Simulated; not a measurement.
# Charge state −1 of V_N in AlN (F-43m)

One charge state (−1) of a vacancy in AlN (F-43m), run in a cell of 54 host atoms with 1 N taken out.

Calculated with an electronic-structure code; plane-wave PAW DFT, r2SCAN; relaxation and single points of a defect supercell at fixed charge in a uniform background.

## Step 1: The structure

The cell holds 53 atoms: 27 Al and 26 N. Its edges and angles: a = 9.270 Å, b = 9.270 Å, c = 9.270 Å, α = 60.0°, β = 60.0°, γ = 60.0°. It derives from AlN (space group F-43m). Nearest the centre at fractional (0.417, 0.417, 0.417): Al27 at 1.89 Å, Al44 at 1.89 Å, Al28 at 1.89 Å, Al32 at 1.89 Å, N16 at 3.09 Å, N26 at 3.09 Å, N45 at 3.09 Å, N12 at 3.09 Å. The cell carries charge −1.

As a file:

```xyz
53
Lattice="0.0000 6.5546 6.5546 6.5546 0.0000 6.5546 6.5546 6.5546 0.0000" Properties=species:S:1:pos:R:3 pbc="T T T"
Al    0.0000    0.0000    0.0000
N     1.0924    1.0924    1.0924
Al    2.1849    2.1849    0.0000
N     3.2773    3.2773    1.0924
Al    4.3698    4.3698    0.0000
N     5.4622    5.4622    1.0924
Al    2.1849    0.0000    2.1849
N     3.2773    1.0924    3.2773
Al    4.3698    2.1849    2.1849
N     5.4622    3.2773    3.2773
Al    6.5546    4.3698    2.1849
N     7.6471    5.4622    3.2773
Al    4.3698    0.0000    4.3698
N     5.4622    1.0924    5.4622
Al    6.5546    2.1849    4.3698
N     7.6471    3.2773    5.4622
Al    8.7395    4.3698    4.3698
N     9.8320    5.4622    5.4622
Al    0.0000    2.1849    2.1849
N     1.0924    3.2773    3.2773
Al    2.1849    4.3698    2.1849
N     3.2773    5.4622    3.2773
Al    4.3698    6.5546    2.1849
N     5.4622    7.6471    3.2773
Al    2.1849    2.1849    4.3698
N     3.2773    3.2773    5.4622
Al    4.3698    4.3698    4.3698
Al    6.5546    6.5546    4.3698
N     7.6471    7.6471    5.4622
Al    4.3698    2.1849    6.5546
N     5.4622    3.2773    7.6471
Al    6.5546    4.3698    6.5546
N     7.6471    5.4622    7.6471
Al    8.7395    6.5546    6.5546
N     9.8320    7.6471    7.6471
Al    0.0000    4.3698    4.3698
N     1.0924    5.4622    5.4622
Al    2.1849    6.5546    4.3698
N     3.2773    7.6471    5.4622
Al    4.3698    8.7395    4.3698
N     5.4622    9.8320    5.4622
Al    2.1849    4.3698    6.5546
N     3.2773    5.4622    7.6471
Al    4.3698    6.5546    6.5546
N     5.4622    7.6471    7.6471
Al    6.5546    8.7395    6.5546
N     7.6471    9.8320    7.6471
Al    4.3698    4.3698    8.7395
N     5.4622    5.4622    9.8320
Al    6.5546    6.5546    8.7395
N     7.6471    7.6471    9.8320
Al    8.7395    8.7395    8.7395
N     9.8320    9.8320    9.8320
```

The host's dielectric constants go in as inputs: 4.64 for the electrons alone, 8.52 with the ions, computed on the host (DFPT, PBEsol, on the r2SCAN cell), and a cell off the functional's own equilibrium shifts the ionic part.

The cell's shortest repeat is 9.3 Å.

## Step 2: Relaxing the atoms, r2SCAN

Random displacements of about 0.05 Å break the site symmetry at the start, so that the relaxation can reach a distorted minimum if there is one. Forces are taken at one point at (¼, ¼, ¼). The cell holds 1 electron more than the neutral one, with a uniform background that keeps it neutral on the whole.

File qm1.relax/input.yaml:

```yaml
crystal:
  lattice:
    - [0.0, 2.18487925, 2.18487925]
    - [2.18487925, 0.0, 2.18487925]
    - [2.18487925, 2.18487925, 0.0]
  atoms:
    - { symbol: Al, position: [0.0, 0.0, 0.0] }
    - { symbol: "N", position: [0.25, 0.25, 0.25] }
  supercell: [3, 3, 3]
  defects: [{ vacancy: 27 }]
total_charge: -1
basis:
  ecutwfc: 500
  xc_grid: 2
hamiltonian:
  xc: r2scan
kpoints:
  mp_grid: { grid: [1, 1, 1], shift: [0.25, 0.25, 0.25] }
scf:
  occupations: { method: fixed }
  max_iter: 60
output:
  forces: true
  charged_corrections: { epsilon: 4.64, static_epsilon: 8.52 }
relax:
  f_tol: 0.02
  max_steps: 80
  random_displacement: { amplitude: 0.05, seed: 1735 }
checkpoint:
  write: "../qm1.relax.run"
  compress: false
  write_wavefunctions: true
  write_every: 100000
```

Run with:

```bash
$ dft run input.yaml --threads 4 --pin off --max-ram 7536MiB --backend cpu --events-out ev --progress --plain --runs-dir out
```

Numbers of over 12 decimals in the logs are rounded to 6 here.

The program printed:

```text
[... repeated set-up lines and file paths are left out, and long positions are rounded to six places ...]
Engine: dft, aarch64-unknown-linux-gnu
Pseudopotentials: kind: paw
Pseudopotential: Al, paw, valence charge 3, recommended cutoff 500 eV (meta_gga), Al.paw
Pseudopotential: N, paw, valence charge 5, recommended cutoff 500 eV (meta_gga), N.paw
Functional definition: r2SCAN
  parameter k0 = 0.174
  parameter k1 = 0.065
  parameter a1 = 4.9479
  exchange = r2scan_x(k0 = k0, k1 = k1, a1 = a1)
  correlation = r2scan_c
Crystal: 53 atoms, lattice volume = 563.217 Å³
Basis set: ecut = 500 eV, 14331 PW (Γ), exchange–correlation on 144×144×144 points (8 copies of the dense FFT grid, shifted against one another)
Bands: 159, of which v1, the nominal top of the filled ones, is band 106 counted from 1 (105 counted from 0)
Symmetry: 1 space group operations
k-points: 1
Non-local potential: Al, projectors of the file, l = 0: 2, l = 1: 2, l = 2: 1
Non-local potential: N, projectors of the file, l = 0: 2, l = 1: 2, l = 2: 1
PAW form: soft (Blöchl's): semilocal exchange-correlation on the pseudo side does not see the compensation charge
PAW frozen core: Al, regenerated for the run's functional (the file was generated under x = pbe(κ = 0.804, μ = 0.219515), c = pbe(β = 0.066725))
PAW frozen core: N, regenerated for the run's functional (the file was generated under x = pbe(κ = 0.804, μ = 0.219515), c = pbe(β = 0.066725))
PAW one-centre angular grid: Al, 302 points (default); XC on 160 Gauss nodes
PAW one-centre angular grid: N, 302 points (default); XC on 160 Gauss nodes
Initial density: superposition of atomic densities (neutral atoms scaled as one to the charged cell's electrons: chi_scale 0, normalization atom), corrected by the library's trained network
Initial wavefunctions: pseudopotential atomic-orbital guess
Functional: x = r2scan, c = r2scan; τ floored in thin density (d = 2e-4 eV/Å³)
SCF iter   1: F=—  HF=-24660.178939 eV  |F-HF|=—  |Δ(HF+E_count)|=         —  Δρ=1.03e-2  dr2=1.45e0  dr2_τ=3.97e0  ethr=1.77e-3  ⟨swp⟩=4.0  Hψ=551  notcnv=0  defer=51
preconditioner: auto → Resta (q_TF=auto, 2.318 Å⁻¹)  ε∞=3.7  [insulator: Δε(μ)=0.418 eV  Ē_g=13.975 eV  n_scr=112 (ndim 8)  ℏωp=22.8 eV  f_vac=0.000  ε∞_Penn≈3.7]
SCF iter   2: F=—  HF=-24661.991377 eV  |F-HF|=—  |Δ(HF+E_count)|=    1.81e0  Δρ=6.11e-3  dr2=2.76e-1  dr2_τ=8.41e-3  ethr=6.85e-4  ⟨swp⟩=3.0  Hψ=278  notcnv=0  defer=48
SCF iter   3: F=—  HF=-24661.982487 eV  |F-HF|=—  |Δ(HF+E_count)|=   8.89e-3  Δρ=2.57e-3  dr2=3.20e-2  dr2_τ=5.71e-3  ethr=1.30e-4  ⟨swp⟩=2.0  Hψ=193  notcnv=0  defer=51
SCF iter   4: F=—  HF=-24661.981619 eV  |F-HF|=—  |Δ(HF+E_count)|=   8.67e-4  Δρ=7.11e-4  dr2=3.64e-3  dr2_τ=4.15e-4  ethr=1.51e-5  ⟨swp⟩=2.0  Hψ=218  notcnv=0  defer=51
SCF iter   5: F=—  HF=-24661.982464 eV  |F-HF|=—  |Δ(HF+E_count)|=   8.44e-4  Δρ=2.50e-4  dr2=4.25e-4  dr2_τ=3.25e-5  ethr=1.72e-6  ⟨swp⟩=2.0  Hψ=241  notcnv=0  defer=51
SCF iter   6: F=—  HF=-24661.982668 eV  |F-HF|=—  |Δ(HF+E_count)|=   2.05e-4  Δρ=1.54e-4  dr2=1.86e-4  dr2_τ=1.97e-5  ethr=2.01e-7  ⟨swp⟩=2.0  Hψ=218  notcnv=0  defer=51
SCF iter   7: F=-24661.982667 eV  HF=-24661.982665 eV  |F-HF|=2.27e-6  |Δ(HF+E_count)|=   3.59e-6  Δρ=2.79e-5  dr2=4.77e-6  dr2_τ=2.46e-7  ethr=4.72e-9  ⟨swp⟩=3.0  Hψ=565  notcnv=0
SCF 1 converged in 7 iterations: F = -24661.982667 eV  dr2 = 4.77e-6
  greatest PAW one-centre occupation: 0.800 electrons in one spin orbital (limit 2), on the N atom at site 9 (counted from 0), in its partial waves of l = 0
relax step   1: F+E_penalty+E_count = -24661.98266686 eV  Δ(F+E_penalty+E_count) = +0.000e0 eV  max|allowed force component| = 2.250e0 eV/Å  Δτ_max = 0.0000 Å  (7 SCF iters, dr2 threshold 1.00e-5 eV, accepted)
[... the SCF cycles and remarks between the steps are left out from here to the last step ...]
relax step   2: F+E_penalty+E_count = -24663.31502177 eV  Δ(F+E_penalty+E_count) = -1.332e0 eV  max|allowed force component| = 1.147e0 eV/Å  Δτ_max = 0.1169 Å  (6 SCF iters, dr2 threshold 1.00e-4 eV, accepted)
relax step   3: F+E_penalty+E_count = -24663.63062814 eV  Δ(F+E_penalty+E_count) = -3.156e-1 eV  max|allowed force component| = 1.055e0 eV/Å  Δτ_max = 0.2000 Å  (6 SCF iters, dr2 threshold 8.22e-5 eV, accepted)
relax step   4: F+E_penalty+E_count = -24663.73609954 eV  Δ(F+E_penalty+E_count) = -1.055e-1 eV  max|allowed force component| = 1.076e0 eV/Å  Δτ_max = 0.2000 Å  (6 SCF iters, dr2 threshold 1.00e-4 eV, accepted)
relax step   5: F+E_penalty+E_count = -24663.91998810 eV  Δ(F+E_penalty+E_count) = -1.839e-1 eV  max|allowed force component| = 3.970e-1 eV/Å  Δτ_max = 0.1169 Å  (6 SCF iters, dr2 threshold 1.00e-4 eV, accepted)
relax step   6: F+E_penalty+E_count = -24663.94667288 eV  Δ(F+E_penalty+E_count) = -2.668e-2 eV  max|allowed force component| = 2.669e-1 eV/Å  Δτ_max = 0.0337 Å  (4 SCF iters, dr2 threshold 2.15e-5 eV, accepted)
relax step   7: F+E_penalty+E_count = -24663.96403257 eV  Δ(F+E_penalty+E_count) = -1.736e-2 eV  max|allowed force component| = 1.004e-1 eV/Å  Δτ_max = 0.0299 Å  (5 SCF iters, dr2 threshold 9.70e-6 eV, accepted)
relax step   8: F+E_penalty+E_count = -24663.92006317 eV  Δ(F+E_penalty+E_count) = +4.397e-2 eV  max|allowed force component| = 4.400e-1 eV/Å  Δτ_max = 0.0518 Å  (6 SCF iters, dr2 threshold 1.43e-6 eV, rejected (line search))
SCF iter   1: F=—  HF=-24663.976864 eV  |F-HF|=—  |Δ(HF+E_count)|=         —  Δρ=2.16e-3  dr2=3.42e-2  dr2_τ=1.00e-1  ethr=1.50e-4  ⟨swp⟩=5.0  Hψ=322  notcnv=0  defer=51
SCF iter   2: F=—  HF=-24663.969348 eV  |F-HF|=—  |Δ(HF+E_count)|=   7.52e-3  Δρ=1.12e-3  dr2=8.04e-3  dr2_τ=2.51e-4  ethr=1.61e-5  ⟨swp⟩=3.0  Hψ=263  notcnv=0  defer=51
SCF iter   3: F=—  HF=-24663.968057 eV  |F-HF|=—  |Δ(HF+E_count)|=   1.29e-3  Δρ=3.92e-4  dr2=9.53e-4  dr2_τ=1.50e-4  ethr=3.79e-6  ⟨swp⟩=2.0  Hψ=193  notcnv=0  defer=51
SCF iter   4: F=—  HF=-24663.968028 eV  |F-HF|=—  |Δ(HF+E_count)|=   2.91e-5  Δρ=1.08e-4  dr2=5.25e-5  dr2_τ=2.85e-6  ethr=4.49e-7  ⟨swp⟩=2.0  Hψ=198  notcnv=0  defer=48
SCF iter   5: F=—  HF=-24663.967803 eV  |F-HF|=—  |Δ(HF+E_count)|=   2.25e-4  Δρ=4.20e-5  dr2=1.08e-5  dr2_τ=1.71e-6  ethr=2.48e-8  ⟨swp⟩=2.0  Hψ=216  notcnv=0  defer=48
SCF iter   6: F=—  HF=-24663.967802 eV  |F-HF|=—  |Δ(HF+E_count)|=   1.04e-6  Δρ=1.00e-5  dr2=5.87e-7  dr2_τ=7.84e-8  ethr=5.09e-9  ⟨swp⟩=2.0  Hψ=212  notcnv=0  defer=48
SCF iter   7: F=-24663.967802 eV  HF=-24663.967802 eV  |F-HF|=1.78e-8  |Δ(HF+E_count)|=   9.61e-8  Δρ=3.24e-6  dr2=5.93e-8  dr2_τ=4.01e-9  ethr=4.72e-11  ⟨swp⟩=4.0  Hψ=455  notcnv=0
SCF 9 converged in 7 iterations: F = -24663.967802 eV  dr2 = 5.93e-8
relax step   9: F+E_penalty+E_count = -24663.96780229 eV  Δ(F+E_penalty+E_count) = -3.770e-3 eV  max|allowed force component| = 1.696e-2 eV/Å  Δτ_max = 0.0155 Å  (7 SCF iters, accepted)
NSCF: frozen V_eff on 1 k-points
the band table was solved once a step of the walk had ended and its energy, with any forces and stress, was formed, with the checks that follow a solve (951 applications of the Hamiltonian). They found nothing against the state; [...]
iter 1 solved again at ethr=2.80e-11 eV; its pass at ethr=3.10e-3 eV (dr2=5.93e-8 eV) is discarded
SCF iter   1: F=—  HF=-24663.967802 eV  |F-HF|=—  |Δ(HF+E_count)|=         —  Δρ=3.24e-6  dr2=5.93e-8  dr2_τ=4.01e-9  ethr=2.80e-11  ⟨swp⟩=1.0  Hψ=442  notcnv=0
SCF iter   2: F=-24663.967802 eV  HF=-24663.967802 eV  |F-HF|=1.42e-8  |Δ(HF+E_count)|=   1.93e-8  Δρ=1.83e-6  dr2=1.81e-8  dr2_τ=6.27e-10  ethr=2.80e-11  ⟨swp⟩=3.0  Hψ=367  notcnv=0
SCF 10 converged in 2 iterations: F = -24663.967802 eV  dr2 = 1.81e-8
NSCF: frozen V_eff on 1 k-points
the band table was solved once a step of the walk had ended and its energy, with any forces and stress, was formed, with the checks that follow a solve (636 applications of the Hamiltonian). They found nothing against the state; [...]
SCF converged after 2 iterations
Free energy (F): -24663.967802 eV
Harris-Foulkes:  -24663.967802 eV  (|F-HF|=1.42e-8)
Internal energy: -24663.967802 eV  (E = F + TS)
E sigma→0 (E₀):  -24663.967802 eV
Fermi energy:    10.250472 eV
--- Per-component energies (eV) ---
  E_band       = 304.538694
  E_kinetic    = 4216.473387
  E_local      = -6030.040266  (includes V_loc(G=0)·N_el)
  E_nonlocal   = 1422.508161
  E_hartree    = 2141.949794
  E_xc         = -2614.528632
  E_vxc        = -3140.053339  (∫ρ·V_xc dr)
  E_paw        = -16138.541219  (= ΣΔE_a)
  E_vpaw       = -616.454110  (= ΣTr[D̂ρ^β])
  E_aug_tail   = 0.000436  (compensation charges beyond the density's cutoff)
  E_vtau       = 168.204618  (kinetic-family band-sum trace: ∫τ·v_τ [+ j·A + Jᵃ·Aᵃ] dr)
  E_ewald      = -7659.397867
  E_core_change = -2.391597  (= ΣΔE_core)
  E_smearing   = -0.000000  (= −TS)
  E_closure    = 0.000000  (closes the sum)
  E_deformation_potential = -17.003567  (in the stress; not in F)
  Σ components = -24663.967802   (vs F -24663.967802, Δ=0.00e0)
--- Forces (eV/Å), atoms counted from 1 ---
  atom   1  Al    -0.00780415     0.00224782    -0.00172179
  atom   2  N      0.00095995     0.00059476     0.00147866
  [... 13 atoms left out ...]
  atom  16  N     -0.00696816     0.00483351     0.00821440
  [... 7 atoms left out ...]
  atom  24  N     -0.00357091     0.00040617    -0.01001904
  [... 1 atom left out ...]
  atom  26  N      0.01413392    -0.01259119     0.00132303
  atom  27  Al    -0.00637068     0.01146412    -0.00390470
  atom  28  Al    -0.00735472    -0.00010582     0.01169678
  atom  29  N      0.00182408     0.00962637    -0.00077548
  [... 1 atom left out ...]
  atom  31  N      0.00200471     0.01196385    -0.00198053
  atom  32  Al     0.00528128    -0.00084422     0.01754979
  atom  33  N      0.00236616    -0.00532719    -0.00704433
  [... 10 atoms left out ...]
  atom  44  Al     0.00630049     0.00166762    -0.00339179
  [... 9 atoms left out ...]
  max |Σ_I F_I| component: 3.28e-2 eV/Å
--- Charged-cell corrections in eV (Makov–Payne, q = -1.000 e, ε = 8.520) ---
  F (periodic)     = -24663.967802  (uncorrected; the corrections below are reported, never added to it)
  E_corr1          = +0.295549  (monopole, q²α_M/2εL)
  F Makov-Payne    = -24663.672253  (F + E_corr1; no measured alignment; for a localised charge, not one spread in a band: unchecked)
  no potential alignment in this run, which stands beside a crystal: run the host's input off dft write-host-input, and read the two finished runs by dft place-levels (neither reads a slab, a wire or a sheet, whose cell leaves a vacuum)
--- Band table (eV) ---
  k-point 0: bands = ["-9.0170", "-8.2855", "-7.9202", "-7.8758", [... 151 left out ...] "17.7907", "18.1034", "18.2488", "18.2611"]
--- Relaxed structure (9 steps of the walk, 8 accepted, 0 SCFs on fresh bases) ---
  F+E_penalty+E_count = -24663.96780229 eV   max|allowed force component| = 1.696e-2 eV/Å
  atoms:
    - { symbol: Al, position: [0.000444, -0.000880, -0.000662] }
    - { symbol: N, position: [0.083962, 0.082832, 0.082948] }
    [... 13 atoms left out ...]
    - { symbol: N, position: [0.078756, 0.752746, 0.421695] }
    [... 7 atoms left out ...]
    - { symbol: N, position: [0.414103, 0.079372, 0.752438] }
    [... 1 atom left out ...]
    - { symbol: N, position: [0.420793, 0.414563, 0.074889] }
    - { symbol: Al, position: [0.324083, 0.355507, 0.323060] }
    - { symbol: Al, position: [0.356739, 0.328704, 0.658273] }
    - { symbol: N, position: [0.415254, 0.420698, 0.755739] }
    [... 1 atom left out ...]
    - { symbol: N, position: [0.422624, 0.752778, 0.077776] }
    - { symbol: Al, position: [0.328493, 0.653133, 0.327560] }
    - { symbol: N, position: [0.415613, 0.745028, 0.414472] }
    [... 10 atoms left out ...]
    - { symbol: Al, position: [0.659140, 0.328705, 0.355838] }
    [... 9 atoms left out ...]
```

Elapsed: 73 s, on 4 threads of Arm Neoverse V1, shared host; peak memory 1.1 GiB; 4.6 min of CPU time.

Step by step:

```
step  energy less that of the first step (eV)  largest force component (eV/Å)
   1                                   0.0000                          2.2501
   2                                  -1.3324                          1.1466
   3                                  -1.6480                          1.0553
   4                                  -1.7534                          1.0762
   5                                  -1.9373                          0.3970
   6                                  -1.9640                          0.2669
   7                                  -1.9814                          0.1004
   8                                  -1.9374                          0.4400
   9                                  -1.9851                          0.0170
```

Relaxation step 8 was tried and not accepted.

The atoms that moved most (Å, from the sites as typed, ahead of the random displacement, the mean shift of all atoms taken out):

| atom | dx | dy | dz | length |
| --- | --- | --- | --- | --- |
| Al32 | -0.124 | -0.069 | -0.124 | 0.188 |
| Al44 | 0.120 | 0.098 | -0.083 | 0.176 |
| Al28 | -0.082 | 0.099 | 0.119 | 0.175 |
| Al27 | 0.081 | -0.128 | 0.081 | 0.172 |
| N29 | 0.067 | 0.029 | 0.013 | 0.074 |
| N45 | 0.013 | 0.029 | 0.066 | 0.074 |
| N26 | -0.066 | -0.028 | 0.009 | 0.072 |
| N10 | 0.009 | -0.029 | -0.065 | 0.072 |

The largest force component ends at 0.0170 eV/Å, within the tolerance of 0.02 eV/Å. The energy fell by 1.99 eV, counted from the randomly displaced start.

Neighbours of the ideal centre at the end:

```csv
atom,distance (Å)
Al32,1.797
Al28,1.836
Al44,1.842
Al27,1.880
N12,3.024
N33,3.029
N43,3.034
N22,3.035
```

(Part 1 of 2 ends here.)

[Logs are printed without paths, hosts, clocks, repeated set-up lines and the standing remarks that a program may print on its own settings, such as how far it seeks lower states.]

[Hosts, paths, dates, database ids (printed as entryN), source tags and the programs' standing remarks are cut or masked in the printed files.]

[A defect's name tells the site on which it was built; relaxed atoms can leave that site.]

[For some hosts the program warned that the k-mesh of the response run may be too coarse for force constants and the static dielectric constant; such warnings are not shown here.]
